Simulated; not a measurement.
# Ga2O3: what the settings do to the optical spectrum

Settings are changed, step by step, from a base run on Ga2O3.

Method: DFT, PBE, plane-wave PAW, default files, scalar-relativistic, independent-particle optical response without local fields.

### 1. Set-up

Symmetry: C2/m, No. 12, monoclinic system. The conventional cell has a = 12.214 Å, b = 3.037 Å, c = 5.798 Å, α = 90.00°, β = 103.83°, γ = 90.00°. Nearest to Ga lie 6 O at 1.94 to 2.07 Å. Ga has 4 O at 1.83 to 1.86 Å nearest. O has 3 Ga at 1.83 to 1.94 Å nearest. Nearest to O lie 4 Ga at 1.86 to 2.07 Å. Nearest to O lie 3 Ga at 1.83 to 1.94 Å. Farther neighbours and most contacts between anions are not listed.

### 2. Spectrum

With the density converged, the vertical transitions are summed over the zone.

Input file input.yaml:

```yaml
crystal:
  lattice:
    - [6.107, -1.51855, 0.0]
    - [6.107, 1.51855, 0.0]
    - [-1.3859888959, 0.0, 5.630008738]
  atoms:
    - { symbol: Ga, position: [0.34134, 0.34134, 0.68598] }
    - { symbol: Ga, position: [0.65866, 0.65866, 0.31402] }
    - { symbol: Ga, position: [0.9095, 0.9095, 0.2054] }
    - { symbol: Ga, position: [0.0905, 0.0905, 0.7946] }
    - { symbol: O, position: [0.5041, 0.5041, 0.7434] }
    - { symbol: O, position: [0.4959, 0.4959, 0.2566] }
    - { symbol: O, position: [0.8267, 0.8267, 0.4368] }
    - { symbol: O, position: [0.1733, 0.1733, 0.5632] }
    - { symbol: O, position: [0.8355, 0.8355, 0.8902] }
    - { symbol: O, position: [0.1645, 0.1645, 0.1098] }
kpoints:
  mp_grid: { grid: [8, 8, 4] }
scf:
  occupations: { method: fixed }
hamiltonian:
  xc: pbe
  pseudopotentials: { kind: paw }
output:
  optics:
    e_range: [0, 14]
    de: 0.05
    sigma: 0.1
    nscf_kmesh: { grid: [8, 8, 4] }
    bands: { spectra_wanted_up_to: 14 }
```

The run is started by

```console
$ dft run input.yaml --threads 4 --pin off --max-ram 8192MiB --backend cpu --events-out ev --progress --plain --runs-dir out
```

Numbers of over 12 decimals in the logs are rounded to 6 here.

What it wrote:

```text
[...]
Crystal: 10 atoms, lattice volume = 104.423 Å³
Basis set: ecut = 420 eV, 2037 PW (Γ), FFT grids on a1−a2, a2, a3
Bands: 54, of which v1, the nominal top of the filled ones, is band 44 counted from 1 (43 counted from 0)
[...]
Space group: C2/m (ITA 12), of the structure as read, at distance tolerance 4.7e-5 Å
k-points: 78 of 256
[...]
preconditioner: auto → Resta (q_TF=auto, 2.652 Å⁻¹)  ε∞=4.7  [insulator: Δε(μ)=2.437 eV  Ē_g=17.838 eV  n_scr=34 (ndim 8)  ℏωp=34.1 eV  f_vac=0.014  ε∞_Penn≈4.7]
[...]
SCF 1 converged in 11 iterations: F = -18539.972368 eV  dr2 = 5.31e-12
[...]
SCF converged after 11 iterations
Free energy (F): -18539.972368 eV
[...]
Fermi energy:    8.221538 eV
[...]
(head of the table of spectra)
# eps_inf(xx yy zz) = 4.086661 4.167575 4.162862
# eps_inf_bands = all
# eps_inf_summed_bands(xx yy zz) = 3.912728 3.991707 3.988319
# eps_inf_completed(xx yy zz) = 4.086661 4.167575 4.162862
# k_sum = mesh_cells
# eps2_relative_error = 0.0012
# eps_inf_relative_error = 0.0044
# f_sum_n_eff(xx yy zz) = 31.830195 31.934557 31.841206 of n_electrons = 88.000000
# f_sum_n_eff_momentum_only(xx yy zz) = 30.285978 30.351158 30.294078
# n_bands = 80
# n_bands_set_by = photon_energy
# valid_up_to_ev = 23.846290
# evaluated_top_ev = 46.700000
# all_electron_strengths = true
# band_completion = completed
# lanczos_steps = 7
# wanted_up_to_ev = 14.000000
# change_inside_cells = 0.0004 (estimated)
```

Wall time 99 s (4 threads of Arm Neoverse V2, shared host); peak memory 3 GiB.

Numbers from this step:

| Property | Result |
| --- | --- |
| electronic dielectric constant ε∞, mean over x, y and z (by symmetry where fewer were run) | 4.139 |
| absorption onset, first axis (α over 10⁴ cm⁻¹, or the direct gap if that lies higher) | 2.683 eV |
| photocurrent from vertical transitions in a film 500 nm thick on a perfect mirror (two passes), AM1.5G, no front reflection, all carriers collected | 3.929 mA/cm² |
| least direct gap on the mesh | 2.455 eV |
| bands summed | 80 |
| spectra valid up to | 23.85 eV |
| program's estimate of the k-sum error in Im epsilon | 0.12 % |
| electrons in the f-sum | 31.83 |

The Im ε has structure finer than the step of the table below, so its rows give means over 0.5 eV, whole bins alone (the curve runs from 0 to 14 eV). Peaks (eV: height): E ∥ x 9.55: 3.91; E ∥ y 8.70: 4.82, 10.45: 6.48, 12.30: 4.55; E ∥ z 7.35: 5.17, 9.45: 4.62, 13.80: 3.46.

Table of Im ε by photon energy; means over each step:

```csv
photon energy (eV),E ∥ x,E ∥ y,E ∥ z
2.0,0,0,2.4e-5
2.5,0.0630,9.8e-4,0.246
3.0,0.675,0.0653,0.724
3.5,0.952,0.549,0.852
4.0,1.09,1.03,0.966
4.5,1.25,1.28,1.17
5.0,1.38,1.48,1.40
5.5,1.56,1.66,1.50
6.0,1.77,1.95,1.75
6.5,2.26,2.15,2.36
7.0,2.75,2.22,3.49
7.5,2.89,2.79,4.66
8.0,2.85,3.01,3.14
8.5,3.40,4.03,3.14
9.0,3.81,4.38,3.30
9.5,3.80,5.28,4.25
10.0,3.52,5.26,3.63
10.5,3.63,5.88,3.20
11.0,3.35,3.85,2.91
11.5,2.93,3.31,2.85
12.0,3.06,3.84,2.91
12.5,2.96,4.08,2.94
13.0,3.08,3.13,3.05
13.5,3.35,2.94,3.28
```

### 3. Scissors of 0.4 eV

A scissors shift moves all empty bands up rigidly, as a cheap stand-in for the quasiparticle correction.

input.yaml: that of step 2 with these lines changed.

```diff
@@ -28,2 +28,3 @@
     sigma: 0.1
+    scissors: 0.4
     nscf_kmesh: { grid: [8, 8, 4] }
```

What it wrote:

```text
[...]
Crystal: 10 atoms, lattice volume = 104.423 Å³
Basis set: ecut = 420 eV, 2037 PW (Γ), FFT grids on a1−a2, a2, a3
Bands: 54, of which v1, the nominal top of the filled ones, is band 44 counted from 1 (43 counted from 0)
[...]
k-points: 78 of 256
[...]
SCF 1 converged in 11 iterations: F = -18539.972368 eV  dr2 = 5.31e-12
[...]
SCF converged after 11 iterations
Free energy (F): -18539.972368 eV
[...]
Fermi energy:    8.221538 eV
[...]
(head of the table of spectra)
# eps_inf(xx yy zz) = 3.951767 4.036761 4.021963
# eps_inf_bands = all
# eps_inf_summed_bands(xx yy zz) = 3.775228 3.857791 3.844405
# eps_inf_completed(xx yy zz) = 3.951767 4.036761 4.021963
# k_sum = mesh_cells
# eps2_relative_error = 0.0012
# eps_inf_relative_error = 0.0045
# f_sum_n_eff(xx yy zz) = 31.532271 31.611102 31.513315 of n_electrons = 88.000000
# f_sum_n_eff_momentum_only(xx yy zz) = 30.099221 30.117966 30.081270
# n_bands = 79
# n_bands_set_by = photon_energy
# valid_up_to_ev = 24.103168
# evaluated_top_ev = 46.850000
# all_electron_strengths = true
# band_completion = completed
# lanczos_steps = 7
# wanted_up_to_ev = 14.000000
# change_inside_cells = 0.0004 (estimated)
```

It took 99 s on 4 threads; peak memory 3 GiB; 6.5 min of CPU time.

Read-outs, printed or worked out from the files:

* electronic dielectric constant ε∞, mean over x, y and z (by symmetry where fewer were run): 4.003
* absorption onset, first axis (α over 10⁴ cm⁻¹, or the direct gap if that lies higher): 3.069 eV
* photocurrent from vertical transitions in a film 500 nm thick on a perfect mirror (two passes), AM1.5G, no front reflection, all carriers collected: 1.477 mA/cm²
* least direct gap on the mesh: 2.855 eV
* bands summed: 79
* spectra valid up to: 24.10 eV
* electrons in the f-sum: 31.53

The runs together, line E ∥ x. Table of Im ε, E ∥ x by photon energy; read off at these points:

```csv
photon energy (eV),base run,scissors of 0.4 eV
2.00,0,0
2.50,0.0309,0
3.00,0.720,0.0709
3.50,0.962,0.793
4.00,1.09,0.984
4.50,1.24,1.13
5.00,1.37,1.27
5.50,1.56,1.39
6.00,1.71,1.61
6.50,2.25,1.82
7.00,2.77,2.32
7.50,2.89,2.90
8.00,2.76,2.84
8.50,3.37,2.91
9.00,3.90,3.47
9.50,3.89,3.83
10.00,3.56,3.84
10.50,3.59,3.48
11.00,3.29,3.53
11.50,2.92,3.22
12.00,3.01,2.95
12.20,3.23,2.94
12.50,2.90,3.17
13.00,3.07,2.88
13.50,3.44,3.18
14.00,3.53,3.52
```

ε∞ goes from 4.14 to 4.00, the least direct gap goes from 2.46 to 2.86 eV and the onset goes from 2.68 to 3.07 eV, at about the same cost.

### 4. Scissors of 0.8 eV

input.yaml: that of step 3 with these lines changed.

```diff
@@ -28,3 +28,3 @@
     sigma: 0.1
-    scissors: 0.4
+    scissors: 0.8
     nscf_kmesh: { grid: [8, 8, 4] }
```

What it wrote:

```text
[...]
Crystal: 10 atoms, lattice volume = 104.423 Å³
Basis set: ecut = 420 eV, 2037 PW (Γ), FFT grids on a1−a2, a2, a3
Bands: 54, of which v1, the nominal top of the filled ones, is band 44 counted from 1 (43 counted from 0)
[...]
k-points: 78 of 256
[...]
SCF 1 converged in 11 iterations: F = -18539.972368 eV  dr2 = 5.31e-12
[...]
SCF converged after 11 iterations
Free energy (F): -18539.972368 eV
[...]
Fermi energy:    8.221538 eV
[...]
(head of the table of spectra)
# eps_inf(xx yy zz) = 3.831508 3.918346 3.896785
# eps_inf_bands = all
# eps_inf_summed_bands(xx yy zz) = 3.652207 3.736571 3.715915
# eps_inf_completed(xx yy zz) = 3.831508 3.918346 3.896785
# k_sum = mesh_cells
# eps2_relative_error = 0.0012
# eps_inf_relative_error = 0.0046
# f_sum_n_eff(xx yy zz) = 31.232888 31.293919 31.184250 of n_electrons = 88.000000
# f_sum_n_eff_momentum_only(xx yy zz) = 29.902906 29.894021 29.866017
# n_bands = 78
# n_bands_set_by = photon_energy
# valid_up_to_ev = 23.868095
# evaluated_top_ev = 46.500000
# all_electron_strengths = true
# band_completion = completed
# lanczos_steps = 7
# wanted_up_to_ev = 14.000000
# change_inside_cells = 0.0004 (estimated)
```

It took 99 s on 4 threads; peak memory 3 GiB.

Read-outs, printed or worked out from the files:

| Quantity | Value |
| --- | --- |
| electronic dielectric constant ε∞, mean over x, y and z (by symmetry where fewer were run) | 3.882 |
| absorption onset, first axis (α over 10⁴ cm⁻¹, or the direct gap if that lies higher) | 3.458 eV |
| main peak of Im epsilon, first axis | 10.33 eV |
| photocurrent from vertical transitions in a film 500 nm thick on a perfect mirror (two passes), AM1.5G, no front reflection, all carriers collected | 0.4837 mA/cm² |
| least direct gap on the mesh | 3.255 eV |
| bands summed | 78 |
| spectra valid up to | 23.87 eV |
| electrons in the f-sum | 31.23 |

The runs together, line E ∥ x. The Im ε, E ∥ x by photon energy; read off at these points:

```csv
photon energy (eV),base run,scissors of 0.8 eV
2.00,0,0
2.50,0.0309,0
3.00,0.720,5.0e-6
3.50,0.962,0.190
4.00,1.09,0.844
4.50,1.24,0.999
5.00,1.37,1.17
5.50,1.56,1.31
6.00,1.71,1.43
6.50,2.25,1.65
7.00,2.77,1.96
7.50,2.89,2.40
8.00,2.76,2.97
8.50,3.37,2.80
9.00,3.90,3.09
9.50,3.89,3.59
10.00,3.56,3.75
10.35,3.76,3.91
10.50,3.59,3.61
11.00,3.29,3.51
11.50,2.92,3.61
12.00,3.01,3.17
12.20,3.23,2.87
12.50,2.90,2.94
13.00,3.07,3.23
13.50,3.44,2.84
14.00,3.53,3.30
```

ε∞ goes from 4.14 to 3.88, the least direct gap goes from 2.46 to 3.26 eV and the onset goes from 2.68 to 3.46 eV, at about the same cost.

### 5. Scissors of 1.2 eV

input.yaml: that of step 4 with these lines changed.

```diff
@@ -28,3 +28,3 @@
     sigma: 0.1
-    scissors: 0.8
+    scissors: 1.2
     nscf_kmesh: { grid: [8, 8, 4] }
```

What it wrote:

```text
[...]
Crystal: 10 atoms, lattice volume = 104.423 Å³
Basis set: ecut = 420 eV, 2037 PW (Γ), FFT grids on a1−a2, a2, a3
Bands: 54, of which v1, the nominal top of the filled ones, is band 44 counted from 1 (43 counted from 0)
[...]
k-points: 78 of 256
[...]
SCF 1 converged in 11 iterations: F = -18539.972368 eV  dr2 = 5.31e-12
[...]
SCF converged after 11 iterations
Free energy (F): -18539.972368 eV
[...]
Fermi energy:    8.221538 eV
[...]
(head of the table of spectra)
# eps_inf(xx yy zz) = 3.722999 3.810912 3.783927
# eps_inf_bands = all
# eps_inf_summed_bands(xx yy zz) = 3.540640 3.625997 3.599919
# eps_inf_completed(xx yy zz) = 3.722999 3.810912 3.783927
# k_sum = mesh_cells
# eps2_relative_error = 0.0012
# eps_inf_relative_error = 0.0047
# f_sum_n_eff(xx yy zz) = 30.914488 30.983213 30.855174 of n_electrons = 88.000000
# f_sum_n_eff_momentum_only(xx yy zz) = 29.686869 29.684516 29.639933
# n_bands = 77
# n_bands_set_by = photon_energy
# valid_up_to_ev = 23.558243
# evaluated_top_ev = 46.650000
# all_electron_strengths = true
# band_completion = completed
# lanczos_steps = 7
# wanted_up_to_ev = 14.000000
# change_inside_cells = 0.0004 (estimated)
```

Elapsed: 98 s, on 4 threads; peak memory 3 GiB; 6.4 min of CPU time.

This step gave:

```
electronic dielectric constant ε∞, mean over x, y and z (by symmetry where fewer were run) : 3.773
absorption onset, first axis (α over 10⁴ cm⁻¹, or the direct gap if that lies higher)      : 3.849 eV
main peak of Im epsilon, first axis                                                        : 10.73 eV
least direct gap on the mesh                                                               : 3.655 eV
bands summed                                                                               : 77
spectra valid up to                                                                        : 23.56 eV
electrons in the f-sum                                                                     : 30.91
```

The runs together, line E ∥ x. The Im ε, E ∥ x by photon energy; read off at these points:

```csv
photon energy (eV),base run,scissors of 1.2 eV
2.00,0,0
2.50,0.0309,0
3.00,0.720,0
3.50,0.962,4.1e-4
4.00,1.09,0.423
4.50,1.24,0.888
5.00,1.37,1.01
5.50,1.56,1.19
6.00,1.71,1.34
6.50,2.25,1.46
7.00,2.77,1.68
7.50,2.89,2.12
8.00,2.76,2.50
8.50,3.37,2.99
9.00,3.90,2.74
9.50,3.89,3.25
10.00,3.56,3.73
10.50,3.59,3.81
10.75,3.62,3.91
11.00,3.29,3.50
11.50,2.92,3.71
12.00,3.01,3.61
12.20,3.23,3.29
12.50,2.90,2.99
13.00,3.07,2.94
13.50,3.44,3.14
14.00,3.53,2.86
```

ε∞ goes from 4.14 to 3.77, the least direct gap goes from 2.46 to 3.66 eV and the onset goes from 2.68 to 3.85 eV, at about the same cost.

### 6. Scissors of 1.6 eV

input.yaml: that of step 5 with these lines changed.

```diff
@@ -28,3 +28,3 @@
     sigma: 0.1
-    scissors: 1.2
+    scissors: 1.6
     nscf_kmesh: { grid: [8, 8, 4] }
```

What it wrote:

```text
[...]
Crystal: 10 atoms, lattice volume = 104.423 Å³
Basis set: ecut = 420 eV, 2037 PW (Γ), FFT grids on a1−a2, a2, a3
Bands: 54, of which v1, the nominal top of the filled ones, is band 44 counted from 1 (43 counted from 0)
[...]
k-points: 78 of 256
[...]
SCF 1 converged in 11 iterations: F = -18539.972368 eV  dr2 = 5.31e-12
[...]
SCF converged after 11 iterations
Free energy (F): -18539.972368 eV
[...]
Fermi energy:    8.221538 eV
[...]
(head of the table of spectra)
# eps_inf(xx yy zz) = 3.624699 3.712449 3.682078
# eps_inf_bands = all
# eps_inf_summed_bands(xx yy zz) = 3.438643 3.524309 3.494180
# eps_inf_completed(xx yy zz) = 3.624699 3.712449 3.682078
# k_sum = mesh_cells
# eps2_relative_error = 0.0012
# eps_inf_relative_error = 0.0048
# f_sum_n_eff(xx yy zz) = 30.582627 30.669076 30.522966 of n_electrons = 88.000000
# f_sum_n_eff_momentum_only(xx yy zz) = 29.462746 29.470971 29.402858
# n_bands = 76
# n_bands_set_by = photon_energy
# valid_up_to_ev = 23.575567
# evaluated_top_ev = 46.350000
# all_electron_strengths = true
# band_completion = completed
# lanczos_steps = 7
# wanted_up_to_ev = 14.000000
# change_inside_cells = 0.0005 (estimated)
```

The job ended after 97 s (4 threads; peak memory 2.9 GiB; 6.4 min of CPU time).

This step gave:

```
electronic dielectric constant ε∞, mean over x, y and z (by symmetry where fewer were run) : 3.673
absorption onset, first axis (α over 10⁴ cm⁻¹, or the direct gap if that lies higher)      : 4.236 eV
main peak of Im epsilon, first axis                                                        : 11.13 eV
least direct gap on the mesh                                                               : 4.055 eV
bands summed                                                                               : 76
spectra valid up to                                                                        : 23.58 eV
electrons in the f-sum                                                                     : 30.58
```

The runs together, line E ∥ x. Im ε, E ∥ x against photon energy; read off at these points:

```csv
photon energy (eV),base run,scissors of 1.6 eV
2.00,0,0
2.50,0.0309,0
3.00,0.720,0
3.50,0.962,0
4.00,1.09,0.00675
4.50,1.24,0.605
5.00,1.37,0.927
5.50,1.56,1.04
6.00,1.71,1.22
6.50,2.25,1.36
7.00,2.77,1.51
7.50,2.89,1.68
8.00,2.76,2.21
8.50,3.37,2.61
9.00,3.90,2.96
9.50,3.89,2.72
10.00,3.56,3.31
10.50,3.59,3.84
11.00,3.29,3.84
11.15,3.20,3.91
11.50,2.92,3.54
12.00,3.01,3.75
12.20,3.23,3.53
12.50,2.90,3.48
13.00,3.07,2.87
13.50,3.44,2.93
14.00,3.53,3.00
```

ε∞ goes from 4.14 to 3.67, the least direct gap goes from 2.46 to 4.06 eV and the onset goes from 2.68 to 4.24 eV, at about the same cost.

### 7. Scissors of 2 eV

input.yaml: that of step 6 with these lines changed.

```diff
@@ -28,3 +28,3 @@
     sigma: 0.1
-    scissors: 1.6
+    scissors: 2.0
     nscf_kmesh: { grid: [8, 8, 4] }
```

What it wrote:

```text
[...]
Crystal: 10 atoms, lattice volume = 104.423 Å³
Basis set: ecut = 420 eV, 2037 PW (Γ), FFT grids on a1−a2, a2, a3
Bands: 54, of which v1, the nominal top of the filled ones, is band 44 counted from 1 (43 counted from 0)
[...]
k-points: 78 of 256
[...]
SCF 1 converged in 11 iterations: F = -18539.972368 eV  dr2 = 5.31e-12
[...]
SCF converged after 11 iterations
Free energy (F): -18539.972368 eV
[...]
Fermi energy:    8.221538 eV
[...]
(head of the table of spectra)
# eps_inf(xx yy zz) = 3.534509 3.621902 3.588804
# eps_inf_bands = all
# eps_inf_summed_bands(xx yy zz) = 3.345147 3.430237 3.396913
# eps_inf_completed(xx yy zz) = 3.534509 3.621902 3.588804
# k_sum = mesh_cells
# eps2_relative_error = 0.0012
# eps_inf_relative_error = 0.0050
# f_sum_n_eff(xx yy zz) = 30.260664 30.348587 30.173581 of n_electrons = 88.000000
# f_sum_n_eff_momentum_only(xx yy zz) = 29.242263 29.240381 29.162058
# n_bands = 75
# n_bands_set_by = photon_energy
# valid_up_to_ev = 23.605546
# evaluated_top_ev = 45.700000
# all_electron_strengths = true
# band_completion = completed
# lanczos_steps = 7
# wanted_up_to_ev = 14.000000
# change_inside_cells = 0.0005 (estimated)
```

Wall time 97 s (4 threads); peak memory 2.9 GiB; 6.4 min of CPU time.

This step gave:

```
electronic dielectric constant ε∞, mean over x, y and z (by symmetry where fewer were run) : 3.582
absorption onset, first axis (α over 10⁴ cm⁻¹, or the direct gap if that lies higher)      : 4.625 eV
main peak of Im epsilon, first axis                                                        : 11.53 eV
least direct gap on the mesh                                                               : 4.455 eV
bands summed                                                                               : 75
spectra valid up to                                                                        : 23.61 eV
electrons in the f-sum                                                                     : 30.26
```

The runs together, line E ∥ x. Table of Im ε, E ∥ x by photon energy; read off at these points:

```csv
photon energy (eV),base run,scissors of 2 eV
2.250,5.6e-5,0
2.500,0.0309,0
2.750,0.303,0
3.000,0.720,0
3.250,0.867,0
3.500,0.962,0
3.750,1.01,0
4.000,1.09,0
4.250,1.18,5.6e-5
4.500,1.24,0.0308
4.750,1.33,0.303
5.000,1.37,0.719
5.250,1.44,0.867
5.500,1.56,0.962
5.750,1.67,1.01
6.000,1.71,1.09
6.250,2.04,1.18
6.500,2.25,1.24
6.750,2.45,1.33
7.000,2.77,1.37
7.250,2.99,1.45
7.500,2.89,1.56
7.750,2.77,1.67
8.000,2.76,1.71
8.250,3.17,2.04
8.500,3.37,2.25
8.750,3.67,2.45
9.000,3.90,2.77
9.250,3.76,2.99
9.500,3.89,2.89
9.550,3.91,2.86
9.750,3.53,2.77
10.000,3.56,2.76
10.250,3.60,3.17
10.500,3.59,3.37
10.750,3.62,3.67
11.000,3.29,3.90
11.250,3.09,3.76
11.500,2.92,3.89
11.550,2.94,3.91
11.750,2.94,3.53
12.000,3.01,3.56
12.200,3.23,3.51
12.250,3.20,3.60
12.500,2.90,3.59
12.750,2.84,3.62
13.000,3.07,3.29
13.250,3.30,3.09
13.500,3.44,2.92
13.750,3.28,2.94
14.000,3.53,3.01
```

ε∞ goes from 4.14 to 3.58, the least direct gap goes from 2.46 to 4.46 eV and the onset goes from 2.68 to 4.62 eV, at about the same cost.

### 8. Runs side by side

Times are for 4 threads of Arm Neoverse V2, shared host. The runs compared:

```csv
no.,run,least direct gap on the mesh (eV),"absorption onset, first axis (α over 10⁴ cm⁻¹, or the direct gap if that lies higher) (eV)","electronic dielectric constant ε∞, mean over x, y and z (by symmetry where fewer were run)",time,memory (GiB)
1,spectrum,2.455,2.683,4.139,99 s,3.0
2,scissors of 0.4 eV,2.855,3.069,4.003,99 s,3.0
3,scissors of 0.8 eV,3.255,3.458,3.882,99 s,3.0
4,scissors of 1.2 eV,3.655,3.849,3.773,98 s,3.0
5,scissors of 1.6 eV,4.055,4.236,3.673,97 s,2.9
6,scissors of 2 eV,4.455,4.625,3.582,97 s,2.9
```

### 9. Summary of results

| Item | Value |
| --- | --- |
| electronic dielectric constant ε∞, mean over x, y and z (by symmetry where fewer were run) (independent particles) | 4.14 |
| absorption onset, first axis (α over 10⁴ cm⁻¹, or the direct gap if that lies higher) | 2.68 eV |
| photocurrent from vertical transitions in a film 500 nm thick on a perfect mirror (two passes), AM1.5G, no front reflection, all carriers collected | 3.93 mA/cm² |

ε∞ moves most in “scissors of 2 eV” (-13 %), “scissors of 1.6 eV” (-11 %) and “scissors of 1.2 eV” (-9 %). The absorption coefficient passes 10⁴ cm⁻¹ at 2.68 eV, inside the visible range. Across the runs of step 8 the least direct gap on the mesh runs from 2.46 eV (spectrum) to 4.46 eV (scissors of 2 eV). Excitons and phonon-assisted transitions are missing, and so are local fields; PBE gaps are as a rule too small, which pulls the onset down and ε∞ up. In the base run ε includes the program's bounded estimate of what the bands above those summed add.

[Logs are printed without paths, hosts, clocks, repeated set-up lines and the standing remarks that a program may print on its own settings, such as how far it seeks lower states.]

[Hosts, paths, dates, database ids (printed as entryN), source tags and the programs' standing remarks are cut or masked in the printed files.]
